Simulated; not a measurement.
# One crystal, many levels of theory: BN (P6_3/mmc)

Aim: the gap of BN (P6_3/mmc) at several levels of theory on one structure, with the time that each takes.

Program: an electronic-structure code. Level of theory: density functionals, hybrids and G0W0, plane waves, PAW. Results are calculated unless marked as measured.

**The experiments to reproduce.**

- Gap 5.98 eV: direct gap suggested from cathodoluminescence and absorption; cathodoluminescence and optical absorption; bulk crystal (high-quality single crystal, earlier work) (quoted in “Near band gap photoluminescence properties of hexagonal boron nitride”, 2008, arxiv:0804.2760).

This is a report of a sequence of runs, with most program output left out.

In doubt: masses and optical values from hybrid runs of this build are listed as unsure (step 10), which bears on the screening that GW takes from such a start.

**1. The starting structure**

Symmetry: P6_3/mmc, No. 194, hexagonal system. The conventional cell has a = 2.504 Å, b = 2.504 Å, c = 6.661 Å, α = 90.00°, β = 90.00°, γ = 120.00°. B has 3 N at 1.45 Å nearest. Nearest to N lie 3 B at 1.45 Å. Farther neighbours and most contacts between anions are not listed.

The cell and positions come from the Crystallography Open Database and are kept as given unless a step says otherwise. The default PAW set here is soft_2. Its files were made with PBE.

**2. LDA on the 12×12×4 mesh**

This step: DFT, LDA, plane waves, PAW.

File input.yaml:

```yaml
crystal:
  lattice:
    - [2.50399, 0.0, 0.0]
    - [-1.251995, 2.1685189508, 0.0]
    - [0.0, 0.0, 6.6612]
  atoms:
    - { symbol: B, position: [0.3333333333, 0.6666666667, 0.25] }
    - { symbol: B, position: [0.6666666667, 0.3333333333, 0.75] }
    - { symbol: "N", position: [0.3333333333, 0.6666666667, 0.75] }
    - { symbol: "N", position: [0.6666666667, 0.3333333333, 0.25] }
kpoints:
  mp_grid: { grid: [12, 12, 4] }
  band_path:
    path:
      - [0.0, 0.0, 0.0]
      - [0.5, 0.0, 0.0]
      - [0.33333333, 0.33333333, 0.0]
      - [0.0, 0.0, 0.5]
      - [0.5, 0.0, 0.5]
      - [0.33333333, 0.33333333, 0.5]
      - [0.299999997, 0.299999997, 0.0]
    npoints: 1
hamiltonian:
  xc: lda
scf:
  occupations: { method: fixed }
  n_extra_bands: 5
output:
  eigenvalues: true
```

On the command line:

```sh
$ dft run input.yaml --threads 2 --pin off --max-ram 92160MiB --backend cuda --events-out ev --progress --plain --runs-dir out --devices 1 --max-vram 13GiB  # rebuilt from the run's record
```

Run time: 5.8 s. Hardware: 1 × NVIDIA H100 80GB HBM3 (shared by 6 runs) with 2 threads of AMD EPYC 7R13 (Zen 3), shared host; peak memory 0.84 GiB.

Numbers from this step:

```
gap                  : 4.052 eV
valence top at       : k = (0.300, 0.300, 0.000)
conduction bottom at : M
least direct gap     : 4.507 eV
```

Over mesh and listed points the gap is 4.052 eV, from k = (0.300, 0.300, 0.000) to k = (0.500, 0.000, 0.000). The least direct gap found is 4.507 eV, at k = (0.333, 0.333, 0.500). On the 12×12×4 mesh alone the same run gives 4.097 eV, so that mesh misses an edge of LDA: 4.097 − 4.052 = +0.045 eV.

**3. PBEsol on the 12×12×4 mesh**

This step: DFT, PBEsol, plane waves, PAW.

Edit input.yaml of step 2 so:

```diff
@@ -23,3 +23,3 @@
 hamiltonian:
-  xc: lda
+  xc: pbesol
 scf:
```

Run time: 7.6 s. Hardware: 1 × NVIDIA H100 80GB HBM3 (shared by 6 runs) with 2 threads; peak memory 0.88 GiB; 3.6 s of CPU time.

This step gave:

| Item | Value |
| --- | --- |
| gap | 4.142 eV |
| valence top at | k = (0.300, 0.300, 0.000) |
| conduction bottom at | M |
| least direct gap | 4.587 eV |

Over mesh and listed points the gap is 4.142 eV, from k = (0.300, 0.300, 0.000) to k = (0.500, 0.000, 0.000). The least direct gap found is 4.587 eV, at k = (0.333, 0.333, 0.500). On the 12×12×4 mesh alone the same run gives 4.185 eV, so that mesh misses an edge of PBEsol: 4.185 − 4.142 = +0.043 eV. PBEsol against LDA: 4.142 − 4.052 = +0.090 eV, with the same mesh, files and cutoff, and both edges at the same k points.

**4. PBE on the 12×12×4 mesh**

Levels along a band path and on the mesh show where this functional puts the band edges.

This step: DFT, PBE, plane waves, PAW.

File input.yaml:

```yaml
crystal:
  lattice:
    - [2.50399, 0.0, 0.0]
    - [-1.251995, 2.1685189508, 0.0]
    - [0.0, 0.0, 6.6612]
  atoms:
    - { symbol: B, position: [0.3333333333, 0.6666666667, 0.25] }
    - { symbol: B, position: [0.6666666667, 0.3333333333, 0.75] }
    - { symbol: "N", position: [0.3333333333, 0.6666666667, 0.75] }
    - { symbol: "N", position: [0.6666666667, 0.3333333333, 0.25] }
kpoints:
  mp_grid: { grid: [12, 12, 4] }
  band_path:
    path:
      - [[0.0, 0.0, 0.0], [0.5, 0.0, 0.0], [0.33333333, 0.33333333, 0.0], [0.0, 0.0, 0.0], [0.0, 0.0, 0.5], [0.5, 0.0, 0.5], [0.33333333, 0.33333333, 0.5], [0.0, 0.0, 0.5]]
      - [[0.5, 0.0, 0.5], [0.5, 0.0, 0.0]]
      - [[0.33333333, 0.33333333, 0.5], [0.33333333, 0.33333333, 0.0]]
    npoints: 10
hamiltonian:
  xc: pbe
scf:
  occupations: { method: fermi_dirac, width: 0.02 }
  n_extra_bands: 5
output:
  eigenvalues: true
  write_density: true
  write_potential: true
  elf: true
  volumetric_format: npy
```

It took 5 s on 1 × NVIDIA H100 80GB HBM3 (shared by 6 runs) with 2 threads; peak memory 0.89 GiB.

Numbers from this step:

- gap: 4.248 eV
- valence top at: k = (0.300, 0.300, 0.000)
- conduction bottom at: M
- least direct gap: 4.647 eV

Over mesh and path the gap is 4.248 eV, from k = (0.300, 0.300, 0.000) to k = (0.500, 0.000, 0.000). The least direct gap found is 4.647 eV, at k = (0.333, 0.333, 0.500). On the 12×12×4 mesh alone the same run gives 4.289 eV, so that mesh misses an edge of PBE: 4.289 − 4.248 = +0.041 eV. PBE against PBEsol: 4.248 − 4.142 = +0.106 eV, with the same mesh, files and cutoff, and both edges at the same k points.

**5. r2SCAN on the 12×12×4 mesh**

r2SCAN is a meta-GGA: it depends on the kinetic-energy density as well as on the density and its gradient.

This step: DFT, r2SCAN, plane waves, PAW.

input.yaml, the sections that differ from step 4:

```yaml
kpoints:
  mp_grid: { grid: [12, 12, 4] }
  band_path:
    path:
      - [0.0, 0.0, 0.0]
      - [0.5, 0.0, 0.0]
      - [0.33333333, 0.33333333, 0.0]
      - [0.0, 0.0, 0.5]
      - [0.5, 0.0, 0.5]
      - [0.33333333, 0.33333333, 0.5]
      - [0.299999997, 0.299999997, 0.0]
    npoints: 1
hamiltonian:
  xc: r2scan
scf:
  occupations: { method: fixed }
  n_extra_bands: 5
# crystal, output: as in step 4
```

The job ended after 6.2 s (1 × NVIDIA H100 80GB HBM3 (shared by 6 runs) with 2 threads; peak memory 0.95 GiB; 8.6 s of CPU time).

Numbers from this step:

* gap: 4.796 eV
* valence top at: k = (0.300, 0.300, 0.000)
* conduction bottom at: M
* least direct gap: 5.281 eV

Over mesh and listed points the gap is 4.796 eV, from k = (0.300, 0.300, 0.000) to k = (0.500, 0.000, 0.000). The least direct gap found is 5.281 eV, at k = (0.500, 0.000, 0.000). On the 12×12×4 mesh alone the same run gives 4.839 eV, so that mesh misses an edge of r2SCAN: 4.839 − 4.796 = +0.043 eV. r2SCAN against PBE: 4.796 − 4.248 = +0.548 eV. The runs also differ in plane-wave cutoff (420 eV and 500 eV), so how much of this comes from the functional alone is not known.

**6. HSE06 on the 6×6×2 mesh**

HSE06 mixes in a quarter of exact exchange at short range.

This step: DFT, HSE06, plane waves, PAW.

Edit input.yaml of step 5 so:

```diff
@@ -11,3 +11,3 @@
 kpoints:
-  mp_grid: { grid: [12, 12, 4] }
+  mp_grid: { grid: [6, 6, 2] }
   band_path:
@@ -23,3 +23,3 @@
 hamiltonian:
-  xc: r2scan
+  xc: hse06
 scf:
@@ -29,5 +29 @@
   eigenvalues: true
-  write_density: true
-  write_potential: true
-  elf: true
-  volumetric_format: npy
```

Run time: 11 s. Hardware: 1 × NVIDIA H100 80GB HBM3 (shared by 6 runs) with 2 threads; peak memory 1.1 GiB; 9.7 s of CPU time.

Numbers from this step:

| Quantity | Value |
| --- | --- |
| gap | 5.554 eV |
| valence top at | k = (0.300, 0.300, 0.000) |
| conduction bottom at | M |
| least direct gap | 6.056 eV |
| exact-exchange fraction | 0.25 |

Over mesh and listed points the gap is 5.554 eV, from k = (0.300, 0.300, 0.000) to k = (0.500, 0.000, 0.000). The least direct gap found is 6.056 eV, at k = (0.333, 0.333, 0.500). On the 6×6×2 mesh alone the same run gives 5.598 eV, so that mesh misses an edge of HSE06: 5.598 − 5.554 = +0.044 eV. HSE06 against PBE: 5.554 − 4.248 = +1.306 eV. The runs also differ in mesh (12×12×4 and 6×6×2), so how much of this comes from the functional alone is not known.

**7. PBE0 on the 6×6×2 mesh**

PBE0 mixes in a quarter of exact exchange at all distances.

This step: DFT, PBE0, plane waves, PAW.

Edit input.yaml of step 6 so:

```diff
@@ -23,3 +23,3 @@
 hamiltonian:
-  xc: hse06
+  xc: pbe0
 scf:
@@ -29 +29,5 @@
   eigenvalues: true
+  write_density: true
+  write_potential: true
+  elf: true
+  volumetric_format: npy
```

Wall time 9.7 s (1 × NVIDIA H100 80GB HBM3 (shared by 6 runs) with 2 threads); peak memory 1.1 GiB.

Numbers from this step:

```yaml
gap: 6.299 eV
valence_top_at: k = (0.300, 0.300, 0.000)
conduction_bottom_at: M
least_direct_gap: 6.809 eV
exact_exchange_fraction: 0.25
```

Over mesh and listed points the gap is 6.299 eV, from k = (0.300, 0.300, 0.000) to k = (0.500, 0.000, 0.000). The least direct gap found is 6.809 eV, at k = (0.333, 0.333, 0.500). On the 6×6×2 mesh alone the same run gives 6.345 eV, so that mesh misses an edge of PBE0: 6.345 − 6.299 = +0.046 eV. PBE0 against HSE06: 6.299 − 5.554 = +0.745 eV, with the same mesh, files and cutoff, and both edges at the same k points.

**8. DDH-PBE0 on the 6×6×2 mesh**

The input asks for a share of exact exchange of one over the crystal's ε∞, which the program works out first.

This step: DFT, dielectric-dependent PBE0 (fraction 1/eps_inf of PBE), plane waves, PAW.

Edit input.yaml of step 7 so:

```diff
@@ -10,2 +10,3 @@
     - { symbol: "N", position: [0.6666666667, 0.3333333333, 0.25] }
+  host: atoms
 kpoints:
@@ -23,3 +24,6 @@
 hamiltonian:
-  xc: pbe0
+  xc:
+    exchange: pbe
+    correlation: pbe
+    exx: { coeff: inverse_dielectric }
 scf:
@@ -29,5 +33 @@
   eigenvalues: true
-  write_density: true
-  write_potential: true
-  elf: true
-  volumetric_format: npy
```

Run time: 31 s. Hardware: 1 × NVIDIA H100 80GB HBM3 (shared by 6 runs) with 2 threads; peak memory 1.2 GiB; 14 s of CPU time.

This step gave:

```yaml
gap: 6.273 eV
valence_top_at: k = (0.300, 0.300, 0.000)
conduction_bottom_at: M
least_direct_gap: 6.781 eV
exact_exchange_fraction: 0.2469
```

Over mesh and listed points the gap is 6.273 eV, from k = (0.300, 0.300, 0.000) to k = (0.500, 0.000, 0.000). The least direct gap found is 6.781 eV, at k = (0.333, 0.333, 0.500). On the 6×6×2 mesh alone the same run gives 6.319 eV, so that mesh misses an edge of DDH-PBE0: 6.319 − 6.273 = +0.046 eV. DDH-PBE0 against PBE0: 6.273 − 6.299 = −0.026 eV, with the same mesh, files and cutoff, and both edges at the same k points.

**9. G0W0@PBE, 9×9×2 mesh, 232 empty bands, screening to 200 eV**

G0W0 replaces the xc potential by a self-energy built once from the orbitals of the start. Levels are corrected in the window of bands that the input names, at points of the mesh.

This step: G0W0 on PBE, plane waves, PAW.

File input.yaml:

```yaml
crystal:
  lattice:
    - [2.50399, 0.0, 0.0]
    - [-1.251995, 2.1685189508, 0.0]
    - [0.0, 0.0, 6.6612]
  atoms:
    - { symbol: B, position: [0.3333333333, 0.6666666667, 0.25] }
    - { symbol: B, position: [0.6666666667, 0.3333333333, 0.75] }
    - { symbol: "N", position: [0.3333333333, 0.6666666667, 0.75] }
    - { symbol: "N", position: [0.6666666667, 0.3333333333, 0.25] }
kpoints:
  mp_grid: { grid: [9, 9, 2] }
hamiltonian:
  xc: pbe
scf:
  occupations: { method: fixed }
gw:
  n_empty_bands: 232
  ecut_chi: 200.0
  qp_bands: [v2, c2]
  qp_kpoints: band_edges
  screening: { model: contour_deformation }
```

Run time: 13 s. Hardware: 1 × NVIDIA H100 80GB HBM3 (shared by 6 runs) with 2 threads; peak memory 1.3 GiB; 13 s of CPU time.

This step gave:

* bands summed: 240
* RPA ε∞ on this mesh (eigenvalues): 2.518, 4.526, 4.526
* plane waves in the screening matrix: 225
* G0W0 gap over the corrected points: 6.057 eV
* k of the valence top: 0.3333, 0.3333, -0.5
* k of the conduction bottom: 0.1111, 0.4444, 0
* starting gap on the mesh: 4.404 eV
* Z at the valence top: 0.7804
* Z at the conduction bottom: 0.8171
* least direct G0W0 gap over the corrected points: 6.391 eV

Over 12 of 24 irreducible mesh points the G0W0 gap is 6.057 eV, from k = (0.333, 0.333, -0.500) to k = (0.111, 0.444, 0.000). The PBE gap of this run on the mesh is 4.404 eV. The two states that bound the G0W0 gap lie that far apart at the start, so the correction of the gap is 6.057 − 4.404 = +1.653 eV.

**10. G0W0@HSE06, 9×9×2 mesh, 107 empty bands, screening to 120 eV**

This step: G0W0 on HSE06, plane waves, PAW.

Edit input.yaml of step 9 so:

```diff
@@ -13,3 +13,3 @@
 hamiltonian:
-  xc: pbe
+  xc: hse06
 scf:
@@ -17,4 +17,4 @@
 gw:
-  n_empty_bands: 232
-  ecut_chi: 200.0
+  n_empty_bands: 107
+  ecut_chi: 120
   qp_bands: [v2, c2]
```

The job ended after 25 s (1 × NVIDIA H100 80GB HBM3 (shared by 6 runs) with 2 threads; peak memory 1.4 GiB).

Numbers from this step:

```yaml
bands_summed: 115
rpa_eps_infinity_on_this_mesh_eigenvalues: 2.309, 3.766, 3.766
plane_waves_in_the_screening_matrix: 107
g0w0_gap_over_the_corrected_points: 6.537 eV
k_of_the_valence_top: 0.3333, 0.3333, -0.5
k_of_the_conduction_bottom: 0.1111, 0.4444, 0
starting_gap_on_the_mesh: 5.738 eV
z_at_the_valence_top: 0.8147
z_at_the_conduction_bottom: 0.8452
least_direct_g0w0_gap_over_the_corrected_points: 6.886 eV
```

Over 12 of 24 irreducible mesh points the G0W0 gap is 6.537 eV, from k = (0.333, 0.333, -0.500) to k = (0.111, 0.444, 0.000). The HSE06 gap of this run on the mesh is 5.738 eV. The two states that bound the G0W0 gap lie that far apart at the start, so the correction of the gap is 6.537 − 5.738 = +0.799 eV. G0W0@HSE06 against G0W0@PBE with 115 bands (a further run, in the table below): 6.537 − 5.909 = +0.628 eV, with the same mesh, files and cutoffs, and both edges at the same k points.

**11. G0W0@r2SCAN, 9×9×2 mesh, 107 empty bands, screening to 120 eV**

This step: G0W0 on r2SCAN, plane waves, PAW.

Edit input.yaml of step 10 so:

```diff
@@ -13,3 +13,3 @@
 hamiltonian:
-  xc: hse06
+  xc: r2scan
 scf:
```

The job ended after 21 s (1 × NVIDIA H100 80GB HBM3 (shared by 6 runs) with 2 threads; peak memory 1.2 GiB).

Numbers from this step:

* bands summed: 115
* RPA ε∞ on this mesh (eigenvalues): 2.439, 4.132, 4.132
* plane waves in the screening matrix: 107
* G0W0 gap over the corrected points: 6.164 eV
* k of the valence top: 0.3333, 0.3333, -0.5
* k of the conduction bottom: 0.1111, 0.4444, 0
* starting gap on the mesh: 4.976 eV
* Z at the valence top: 0.7990
* Z at the conduction bottom: 0.8323
* least direct G0W0 gap over the corrected points: 6.509 eV

Over 11 of 24 irreducible mesh points the G0W0 gap is 6.164 eV, from k = (0.333, 0.333, -0.500) to k = (0.111, 0.444, 0.000). The r2SCAN gap of this run on the mesh is 4.976 eV. The two states that bound the G0W0 gap lie that far apart at the start, so the correction of the gap is 6.164 − 4.976 = +1.188 eV. G0W0@r2SCAN against G0W0@HSE06 with 115 bands: 6.164 − 6.537 = −0.373 eV. The runs also differ in plane-wave cutoff (420 eV and 500 eV), so how much of this comes from the start alone is not known.

[end of part 1 of 2]

[Paths, hosts, dates, memory and timing lines, banners, echoed tables and standing remarks are left out of the program output.]

[Logs are printed without paths, hosts, clocks, repeated set-up lines and the standing remarks that a program may print on its own settings, such as how far it seeks lower states.]

[Runs of the session that timed out or met a known fault of the program may be left out.]

[Cells called generated may have been cut or substituted from an entry of the Crystallography Open Database or the Materials Project.]

[Hosts, paths, dates, database ids (printed as entryN), source tags and the programs' standing remarks are cut or masked in the printed files.]

[Where an RPA ε∞ is given, it is that of the G0W0 mesh and is not shown converged in it. Names of k-points follow the symmetry that the program found, which can be lower than the space group named. Band edges on a path are those of the sampled points; other points can move an edge, and change direct to indirect where valleys lie close.]

[Hybrid gaps are those of their k-mesh and are not shown converged in it.]
